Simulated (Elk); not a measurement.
## VPbO3: a ladder in the basis cutoff

Aim: see how far moments and order energies of VPbO3 move with the basis cutoff, and what each rung costs.

Program: Elk 11.2.3 (patched build). Level of theory: LDA (Perdew-Wang) with U = 1.92 eV on V d (around mean field); all-electron APW+lo, Dirac cores, scalar-relativistic bands. Results are calculated unless marked as measured.

## Step 1: Set-up

It takes space group Pm-3m (No. 221, cubic). The conventional cell has a = 3.933 Å, b = 3.933 Å, c = 3.933 Å, α = 90.00°, β = 90.00°, γ = 90.00°. Nearest to V lie 6 O at 1.97 Å. Nearest to Pb lie 12 O at 2.78 Å. Nearest to O lie 2 V at 1.97 Å and 4 Pb at 2.78 Å. Farther neighbours and most contacts between anions are not listed.

The cell comes from a database of computed structures and need not be the stable phase.

## Step 2: Rung 1 (rgkmax 4.5), start ferro +

The ladder starts at a small basis and climbs, to see from where on the results stand still.

The last three numbers of an atom's line are a seed field in its sphere. It points against the wanted moment and shrinks by the factor reducebf each loop.

Input file elk.in:

```
tasks
  0

xctype
  3

rgkmax
  4.5

nempty
  12

swidth
  0.005

reducebf
  0.6

epsengy
  1e-05

maxscl
  100

lmaxi
  3

gmaxvr
  10.0

spinpol
  .true.

sppath
  './'

avec
  7.43148404537 0.00000000000 0.00000000000
  0.00000000000 7.43148404537 0.00000000000
  0.00000000000 0.00000000000 7.43148404537

atoms
  3
  'V.in'
  1
  0.5000000000 0.5000000000 0.5000000000   0.000000 0.000000 -0.150000
  'Pb.in'
  1
  0.0000000000 0.0000000000 0.0000000000   0.000000 0.000000 0.000000
  'O.in'
  3
  0.0000000000 0.5000000000 0.5000000000   0.000000 0.000000 0.000000
  0.5000000000 0.5000000000 0.0000000000   0.000000 0.000000 0.000000
  0.5000000000 0.0000000000 0.5000000000   0.000000 0.000000 0.000000

ngridk
  6 6 6

dft+u
  2 1
  1 2 0.070559 0.000000
```

Launch:

```sh
$ OMP_NUM_THREADS=4 elk
```

Numbers of over 12 decimals in the logs are rounded to 6 here.

Output:

```text
Warning(gndstate): failed to reach self-consistency after 100 loops
Warning(gndstate): core states of species 2 leak from the muffin-tin :   0.1173661885E-02
Warning(gndstate): forces or DFT+U at lmaxo under 8 : 6
  [figures from our tests cut]: type lmaxo 8 and lmaxapw 10

--- INFO.OUT ---
┌─────────────────────────┐
│ Elk code version 11.2.3 │
└─────────────────────────┘

All units are atomic (Hartree, Bohr, etc.)

┌─────────────────────────────────────────────────┐
│ Ground-state run starting from atomic densities │
└─────────────────────────────────────────────────┘

Lattice vectors :
   7.431484045       0.000000000       0.000000000
   0.000000000       7.431484045       0.000000000
   0.000000000       0.000000000       7.431484045

Species : 1 (V)
 muffin-tin radius :    2.094709727
 atomic positions (lattice), magnetic fields (Cartesian) :
  1 :   0.00000000  0.00000000  0.00000000    0.00000000  0.00000000 -0.15000000

Species : 2 (Pb)
 muffin-tin radius :    2.800000000
 atomic positions (lattice), magnetic fields (Cartesian) :
  1 :   0.50000000  0.50000000  0.50000000    0.00000000  0.00000000  0.00000000

Species : 3 (O)
 muffin-tin radius :    1.571032295
 atomic positions (lattice), magnetic fields (Cartesian) :
  1 :   0.50000000  0.00000000  0.00000000    0.00000000  0.00000000  0.00000000
  2 :   0.00000000  0.00000000  0.50000000    0.00000000  0.00000000  0.00000000
  3 :   0.00000000  0.50000000  0.00000000    0.00000000  0.00000000  0.00000000

Total number of atoms per unit cell :    5
Total muffin-tin volume :    179.1787702
 ratio of muffin-tin to unit cell volume :   0.4365760451

Spin treatment :
 spin-polarised
 global magnetic field (Cartesian) :    0.000000000       0.000000000       0.000000000
 collinear magnetisation in z-direction

Number of Bravais lattice symmetries :   48
Number of crystal symmetries         :   48
Crystal has inversion symmetry
Real symmetric eigensolver will be used

k-point grid :      6     6     6
k-point offset :    0.000000000       0.000000000       0.000000000
k-point set is reduced with full crystal symmetry group
Total number of k-points :       20

Muffin-tin radius times maximum |G+k| :    4.500000000
 using average radius
Maximum |G+k| for APW functions       :    2.341845637
Maximum (1/2)|G+k|²                   :    2.742120494
Maximum |G| for potential and density :    10.00000000
Constant for pseudocharge density :    7
 order of it for each species :   14  14  12
 order of it for pair densities of each species (exact exchange by exxq0 0: 14) :    4   8   3
Radial integration step length :    1

G-vector grid sizes :     24    24    24
Number of G-vectors :     6931

Maximum angular momentum used for
 APW functions            :    8
 outer part of muffin-tin :    6

Number of empty states         :     60
Total number of valence states :    166
[...]
Exchange-correlation functional :      3     0     0
 Perdew-Wang/Ceperley-Alder, Phys. Rev. B 45, 13244 (1992)
 gradient requirement :    0
 local density approximation (LDA)

DFT+U calculation
 around mean field (AMF)
 see Phys. Rev. B 49, 14211 (1994)
 species : 1 (V), l = 2, U =   0.07055900, J =   0.00000000

Smearing type :    3
 Fermi-Dirac
Smearing width :   0.5000000000E-02
Effective electronic temperature (K) :    1578.875124

Mixing type :    3
 Broyden mixing, J. Phys. A: Math. Gen. 17, L317 (1984)

Kohn-Sham potential initialised from atomic data

┌──────────────────────────────┐
│ Self-consistent loop started │
└──────────────────────────────┘

[... earlier loops left out ...]

┌───────────────────┐
│ Loop number : 100 │
└───────────────────┘

Reached self-consistent loops maximum

Energies :
 Fermi                       :     0.261573
 sum of occupied eigenvalues :     -13601.233507886
 electron kinetic            :      25530.375531649
 core electron kinetic       :      25265.023580744
 Coulomb                     :     -47172.618055737
 Coulomb potential           :     -38539.323167547
 nuclear-nuclear             :     -1801.1881198149
 electron-nuclear            :     -52239.412966347
 Hartree                     :      6867.9830304254
 Madelung                    :     -27902.956471963
 xc potential                :     -592.28562742592
 xc effective B-field        :    -0.46737471659619E-03
 external B-field            :      0.000000
 exchange                    :     -434.19290602533
 correlation                 :     -12.218267230009
 DFT+U                       :     0.41196454323694E-04
 electron entropic           :    -0.44465741616637E-02
 total energy                :     -22088.658102720
 (external B-field energy excluded from total)

Density of states at Fermi energy :    54.05229534
 (states/Hartree/unit cell)

Estimated indirect band gap :   0.2287888049E-02
 from k-point 12 to k-point 13
Estimated direct band gap   :   0.5606843083E-02
 at k-point 11

Charges :
 core                        :    84.00000000
 valence                     :    45.00000000
 interstitial                :    7.736185251
 muffin-tins (core leakage)
  species : 1 (V)
   atom 1                    :    20.74050334     ( -0.3430411471E-05)
  species : 2 (Pb)
   atom 1                    :    80.07341080     (  0.1173661885E-02)
  species : 3 (O)
   atom 1                    :    6.816633536     ( -0.4188510649E-05)
   atom 2                    :    6.816633536     ( -0.4188510649E-05)
   atom 3                    :    6.816633536     ( -0.4188510649E-05)
 total in muffin-tins        :    121.2638147
 total calculated charge     :    128.9978689
 total charge                :    129.0000000
[...]
Moments :
 interstitial                :   0.2379848184E-01
 muffin-tins
  species : 1 (V)
   atom 1                    :   0.1414126184
  species : 2 (Pb)
   atom 1                    :   0.3419802118E-03
  species : 3 (O)
   atom 1                    :  -0.1691239528E-02
   atom 2                    :  -0.1691239528E-02
   atom 3                    :  -0.1691239528E-02
 total in muffin-tins        :   0.1366808800
 total moment                :   0.1604793618

┌──────────────────────────────┐
│ Self-consistent loop stopped │
└──────────────────────────────┘

Warning : core states of species 2 leak from the muffin-tin :   0.1173661885E-02

Warning : forces or DFT+U at lmaxo under 8 : 6

Wrote STATE.OUT
```

Elapsed: 5.3 min, on 4 threads of Arm Neoverse V1, shared host; peak memory 0.22 GiB.

The run stopped without converging, so none of its numbers is a property of the system.

A smaller mixing step or another start is the usual next try.

After 100 loops the RMS change of the potential stands at 3e-05 Ha, and it does not fall steadily.

## Step 3: Rung 2 (rgkmax 5.5), start ferro +

elk.in, as its differences from that of step 2:

```diff
@@ -7,3 +7,3 @@
 rgkmax
-  4.5
+  5.5
 
@@ -28,3 +28,3 @@
 gmaxvr
-  10.0
+  12.0
```

Launch:

```sh
$ OMP_NUM_THREADS=4 elk
```

Output:

```text
Warning(gndstate): core states of species 2 leak from the muffin-tin :   0.1173549231E-02
Warning(gndstate): forces or DFT+U at lmaxo under 8 : 6
  [figures from our tests cut]: type lmaxo 8 and lmaxapw 10

--- INFO.OUT ---
┌─────────────────────────┐
│ Elk code version 11.2.3 │
└─────────────────────────┘

All units are atomic (Hartree, Bohr, etc.)

┌─────────────────────────────────────────────────┐
│ Ground-state run starting from atomic densities │
└─────────────────────────────────────────────────┘

Lattice vectors :
   7.431484045       0.000000000       0.000000000
   0.000000000       7.431484045       0.000000000
   0.000000000       0.000000000       7.431484045

Species : 1 (V)
 muffin-tin radius :    2.094709727
 atomic positions (lattice), magnetic fields (Cartesian) :
  1 :   0.00000000  0.00000000  0.00000000    0.00000000  0.00000000 -0.15000000

Species : 2 (Pb)
 muffin-tin radius :    2.800000000
 atomic positions (lattice), magnetic fields (Cartesian) :
  1 :   0.50000000  0.50000000  0.50000000    0.00000000  0.00000000  0.00000000

Species : 3 (O)
 muffin-tin radius :    1.571032295
 atomic positions (lattice), magnetic fields (Cartesian) :
  1 :   0.50000000  0.00000000  0.00000000    0.00000000  0.00000000  0.00000000
  2 :   0.00000000  0.00000000  0.50000000    0.00000000  0.00000000  0.00000000
  3 :   0.00000000  0.50000000  0.00000000    0.00000000  0.00000000  0.00000000

Total number of atoms per unit cell :    5
Total muffin-tin volume :    179.1787702
 ratio of muffin-tin to unit cell volume :   0.4365760451

Spin treatment :
 spin-polarised
 global magnetic field (Cartesian) :    0.000000000       0.000000000       0.000000000
 collinear magnetisation in z-direction

[...]
xc effective B-field        :    -0.76052694363665E-03
 external B-field            :      0.000000
 exchange                    :     -434.28585967410
 correlation                 :     -12.223849943246
 DFT+U                       :     0.15464785728965E-03
 electron entropic           :    -0.44648507059667E-02
 total energy                :     -22089.179640135
 (external B-field energy excluded from total)

Density of states at Fermi energy :    55.06832615
 (states/Hartree/unit cell)

Estimated indirect band gap :   0.1506846746E-02
 from k-point 5 to k-point 11
Estimated direct band gap   :   0.2773077564E-02
 at k-point 11

Charges :
 core                        :    84.00000000
 valence                     :    45.00000000
 interstitial                :    7.292550706
 muffin-tins (core leakage)
  species : 1 (V)
   atom 1                    :    20.78338307     ( -0.3430424872E-05)
  species : 2 (Pb)
   atom 1                    :    80.10403853     (  0.1173549231E-02)
  species : 3 (O)
   atom 1                    :    6.940009233     ( -0.4187747617E-05)
   atom 2                    :    6.940009233     ( -0.4187747617E-05)
   atom 3                    :    6.940009233     ( -0.4187747617E-05)
 total in muffin-tins        :    121.7074493
 total calculated charge     :    128.9985766
 total charge                :    129.0000000
 error                       :   0.1423386542E-02

Moments :
 interstitial                :   0.2693454830E-01
 muffin-tins
  species : 1 (V)
   atom 1                    :   0.1817494407
  species : 2 (Pb)
   atom 1                    :   0.5058850735E-03
  species : 3 (O)
   atom 1                    :  -0.2076197706E-02
   atom 2                    :  -0.2076197706E-02
   atom 3                    :  -0.2076197706E-02
 total in muffin-tins        :   0.1760267327
 total moment                :   0.2029612810

┌──────────────────────────────┐
│ Self-consistent loop stopped │
└──────────────────────────────┘

Warning : core states of species 2 leak from the muffin-tin :   0.1173549231E-02

Warning : forces or DFT+U at lmaxo under 8 : 6

Wrote STATE.OUT
```

Elapsed: 5.3 min, on 4 threads; peak memory 0.23 GiB.

Spin moment in the muffin-tin sphere by atom:

```csv
atom,spin moment in the muffin-tin sphere (μB)
V1,0.182
Pb2,0.001
O3,-0.002
O4,-0.002
O5,-0.002
```

Read from the output:

| Item | Value |
| --- | --- |
| magnetization | 0.2030 μB |
| final state | ferromagnetic |

After 98 cycles the largest moment stands at 0.182 μB.

## Step 4: Rung 3 (rgkmax 6.5), start ferro +

elk.in, as its differences from that of step 3:

```diff
@@ -7,3 +7,3 @@
 rgkmax
-  5.5
+  6.5
```

Launch:

```sh
$ OMP_NUM_THREADS=4 elk
```

Output:

```text
Warning(gndstate): core states of species 2 leak from the muffin-tin :   0.1172693642E-02
Warning(gndstate): forces or DFT+U at lmaxo under 8 : 6
  [figures from our tests cut]: type lmaxo 8 and lmaxapw 10

--- INFO.OUT ---
┌─────────────────────────┐
│ Elk code version 11.2.3 │
└─────────────────────────┘

All units are atomic (Hartree, Bohr, etc.)

┌─────────────────────────────────────────────────┐
│ Ground-state run starting from atomic densities │
└─────────────────────────────────────────────────┘

Lattice vectors :
[...]
muffin-tins
  species : 1 (V)
   atom 1                    :   0.1985998989
  species : 2 (Pb)
   atom 1                    :   0.1854389082E-03
  species : 3 (O)
   atom 1                    :  -0.2343435905E-02
   atom 2                    :  -0.2343435905E-02
   atom 3                    :  -0.2343435905E-02
 total in muffin-tins        :   0.1917550301
 total moment                :   0.2193876259

┌──────────────────────────────┐
│ Self-consistent loop stopped │
└──────────────────────────────┘

Warning : core states of species 2 leak from the muffin-tin :   0.1172693642E-02

Warning : forces or DFT+U at lmaxo under 8 : 6

Wrote STATE.OUT

[key lines of the parts left out:]
total energy                :     -22089.336392119
```

It took 5.6 min on 4 threads; peak memory 0.24 GiB.

Read from the output:

```yaml
magnetization: 0.2194 μB
final_state: ferromagnetic
largest_moment: 0.1986 μB
```

The largest moment moves by +0.02 μB from rung 2, at 1.1 times its CPU time.

## Step 5: Rung 4 (rgkmax 7.5), start ferro +

elk.in, as its differences from that of step 4:

```diff
@@ -7,3 +7,3 @@
 rgkmax
-  6.5
+  7.5
 
@@ -28,3 +28,3 @@
 gmaxvr
-  12.0
+  14.0
```

Launch:

```sh
$ OMP_NUM_THREADS=4 elk
```

Output:

```text
Warning(gndstate): core states of species 2 leak from the muffin-tin :   0.1172562449E-02
Warning(gndstate): forces or DFT+U at lmaxo under 8 : 6
  [figures from our tests cut]: type lmaxo 8 and lmaxapw 10

--- INFO.OUT ---
┌─────────────────────────┐
│ Elk code version 11.2.3 │
└─────────────────────────┘

All units are atomic (Hartree, Bohr, etc.)

┌─────────────────────────────────────────────────┐
│ Ground-state run starting from atomic densities │
└─────────────────────────────────────────────────┘

Lattice vectors :
[...]
muffin-tins
  species : 1 (V)
   atom 1                    :   0.2515380778
  species : 2 (Pb)
   atom 1                    :   0.1624445840E-03
  species : 3 (O)
   atom 1                    :  -0.2964254887E-02
   atom 2                    :  -0.2964254887E-02
   atom 3                    :  -0.2964254887E-02
 total in muffin-tins        :   0.2428077577
 total moment                :   0.2771395022

┌──────────────────────────────┐
│ Self-consistent loop stopped │
└──────────────────────────────┘

Warning : core states of species 2 leak from the muffin-tin :   0.1172562449E-02

Warning : forces or DFT+U at lmaxo under 8 : 6

Wrote STATE.OUT

[key lines of the parts left out:]
total energy                :     -22089.380132318
```

The job ended after 6.1 min (4 threads; peak memory 0.27 GiB; 23 min of CPU time).

Read from the output:

- magnetization: 0.2771 μB
- final state: ferromagnetic
- largest moment: 0.2515 μB

The largest moment moves by +0.05 μB from rung 3, at 1.1 times its CPU time.

## Step 6: Rung 5 (rgkmax 8.5), start ferro +

elk.in, as its differences from that of step 5:

```diff
@@ -7,3 +7,3 @@
 rgkmax
-  7.5
+  8.5
 
@@ -28,3 +28,3 @@
 gmaxvr
-  14.0
+  16.0
```

Launch:

```sh
$ OMP_NUM_THREADS=4 elk
```

Output:

```text
Warning(gndstate): core states of species 2 leak from the muffin-tin :   0.1172535383E-02
Warning(gndstate): forces or DFT+U at lmaxo under 8 : 6
  [figures from our tests cut]: type lmaxo 8 and lmaxapw 10

--- INFO.OUT ---
┌─────────────────────────┐
│ Elk code version 11.2.3 │
└─────────────────────────┘

All units are atomic (Hartree, Bohr, etc.)

┌─────────────────────────────────────────────────┐
│ Ground-state run starting from atomic densities │
└─────────────────────────────────────────────────┘

Lattice vectors :
[...]
muffin-tins
  species : 1 (V)
   atom 1                    :   0.2690119319
  species : 2 (Pb)
   atom 1                    :   0.1720372412E-03
  species : 3 (O)
   atom 1                    :  -0.3151353165E-02
   atom 2                    :  -0.3151353165E-02
   atom 3                    :  -0.3151353165E-02
 total in muffin-tins        :   0.2597299097
 total moment                :   0.2963034565

┌──────────────────────────────┐
│ Self-consistent loop stopped │
└──────────────────────────────┘

Warning : core states of species 2 leak from the muffin-tin :   0.1172535383E-02

Warning : forces or DFT+U at lmaxo under 8 : 6

Wrote STATE.OUT

[key lines of the parts left out:]
total energy                :     -22089.391195003
```

It took 3.6 min on 4 threads; peak memory 0.29 GiB.

This step gave:

```
magnetization  : 0.2963 μB
final state    : ferromagnetic
largest moment : 0.2690 μB
```

The largest moment moves by +0.02 μB from rung 4, at 0.60 times its CPU time.

## Step 7: Side by side

Ladder, by row:

| rung | rgkmax | state from the first start | moment, first (μB) | CPU time (s) |
| --- | --- | --- | --- | --- |
| 2 | 5.5 | ferromagnetic | 0.1817 | 1224 |
| 3 | 6.5 | ferromagnetic | 0.1986 | 1289 |
| 4 | 7.5 | ferromagnetic | 0.2515 | 1404 |
| 5 | 8.5 | ferromagnetic | 0.269 | 837.5 |

## Step 8: Summary of results

```
range of the moment in the table, first start             : 0.182 to 0.269 μB
range of CPU time                                         : 14 min to 23 min
first rung from which all stay within 0.03 μB of the last : 4
```

In words: From rung 4 on the result stays within 0.017 μB of the last rung, inside the margin of 0.03 μB set for it, at 168 % of the last rung's cost. Only the parallel start was run, so no other order was compared. Rung 1 gave no finished run and is missing from the table. The net moment is no whole number, as in a metal, where a U can create or inflate moments that the crystal lacks.

[Logs and program files are shortened in this print: banners, set-up blocks, solver, clock and traceback lines can be left out without a mark of their own.]

[Logs are printed without paths, hosts, clocks, repeated set-up lines and the standing remarks that a program may print on its own settings, such as how far it seeks lower states.]

[Hosts, paths, dates, database ids (printed as entryN), source tags and the programs' standing remarks are cut or masked in the printed files.]

[Where a cell is said to come from a database of computed structures, the database is the Materials Project.]
